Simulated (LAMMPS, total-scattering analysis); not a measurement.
# 58Al2O3-16ZnO-6CaO-19BeO (mol %): a series in pressure

Each member is made by classical molecular dynamics (LAMMPS) with the Morse and Coulomb pair potential with partial charges (Pedone, Malavasi, Menziani, Cormack and Segre, J. Phys. Chem. B 110, 11780 (2006)), with about 600 atoms, cooled at 200 K/ps (100 K/ps at least while the volume is held), and sampled at 300 K. Composition: Al 31.2, Zn 4.2, Ca 1.7, Be 5.2, O 57.8 atom %.

The totals are in Faber–Ziman form. Below 4 Å⁻¹ the partials are summed on each cell's reciprocal vectors and folded with a narrow Gaussian, which lowers sharp peaks; above it they are tapered transforms of g(r). X-rays take neutral-atom form factors, neutrons coherent lengths (Al 3.449, Zn 5.68, Ca 4.7, Be 7.79, O 5.8037 fm). G(r) = 4πrρ₀[g(r) − 1] carries the resolution of a Lorch-windowed transform up to 18 Å⁻¹. The patterns are simulated, not measured. The potential has fixed partial charges and no three-body term, so angles and changes of cation coordination with composition are its weak points, and some glasses come out too dense.

```csv
pressure (GPa),state,density (g/cm³),first clear X-ray maximum (Å⁻¹),its height (X-ray),first clear neutron maximum (Å⁻¹),its height (neutron),Be–O (Å),O around Be,Al–O (Å),O on one former (%)
0,rigid,3.536,2.45,1.17,2.79,1.56,1.53,3.37,1.75,9.3
3,rigid,3.748,2.43,1.21,2.83,1.72,1.53,3.50,1.76,8.0
40,rigid,4.636,2.60,1.05,3.09,1.77,1.55,3.93,1.77,3.3
```

The X-ray S(Q):

```
Q (Å⁻¹)      0      3     40
    0.8  -0.11  -0.12  -0.09
    1.1  -0.06  -0.10  -0.11
    1.4   0.02  -0.05  -0.07
    1.7   0.22   0.10  -0.03
    2.0   0.65   0.52   0.04
    2.3   1.07   1.11   0.50
    2.6   1.07   0.97   1.05
    2.9   0.81   0.86   0.76
    3.2   0.68   0.81   1.21
    3.5   0.73   0.80   1.00
    3.8   0.97   0.92   1.00
    4.1   1.18   1.24   1.08
    4.4   1.52   1.45   1.32
    4.7   1.53   1.45   1.37
    5.0   1.16   1.21   1.19
    5.3   0.82   0.86   0.98
    5.6   0.72   0.67   0.82
    5.9   0.75   0.72   0.73
    6.2   0.84   0.86   0.75
    6.5   0.93   0.95   0.86
    6.8   1.00   1.00   0.97
    7.1   1.06   1.07   1.04
    7.4   1.12   1.13   1.14
    7.7   1.13   1.12   1.22
    8.0   1.10   1.08   1.18
```

From the first row to the last, the number of O around Be goes from 3.4 to 3.9, the usual answer of an open network to compression. The density rises by 31 % over the series, and the first clear X-ray maximum moves from 2.45 to 2.60 Å⁻¹. The Be–O distance goes from 1.53 to 1.55 Å: bonds lengthen as atoms take more neighbours.

**Question.** One more member gave density (g/cm³) 4.139, first clear X-ray maximum (Å⁻¹) 2.50, its height (X-ray) 1.19, first clear neutron maximum (Å⁻¹) 2.92, its height (neutron) 1.77, Be–O (Å) 1.55, O around Be 3.85, Al–O (Å) 1.77, O on one former (%) 4.1. What is its pressure (GPa)?

The steadiest measure along the series is density (g/cm³): 3.536 at 0, 3.748 at 3, 4.636 at 40. The value 4.139 interpolates to 19; the member was 15.

Measured cost of this study's runs, whether or not they are used above (LAMMPS, Ca10Be31Al186Zn25O345, 597 atoms), all on 1 thread of Arm Neoverse V1, shared host:

| run | wall time |
| --- | --- |
| dynamics of 19598 steps in all | 63 s |
| dynamics of 19610 steps in all | 65 s |
| dynamics of 19588 steps in all | 67 s |
| dynamics of 19602 steps in all | 70 s |

[Logs are printed without paths, hosts, clocks, repeated set-up lines and the standing remarks that a program may print on its own settings, such as how far it seeks lower states.]
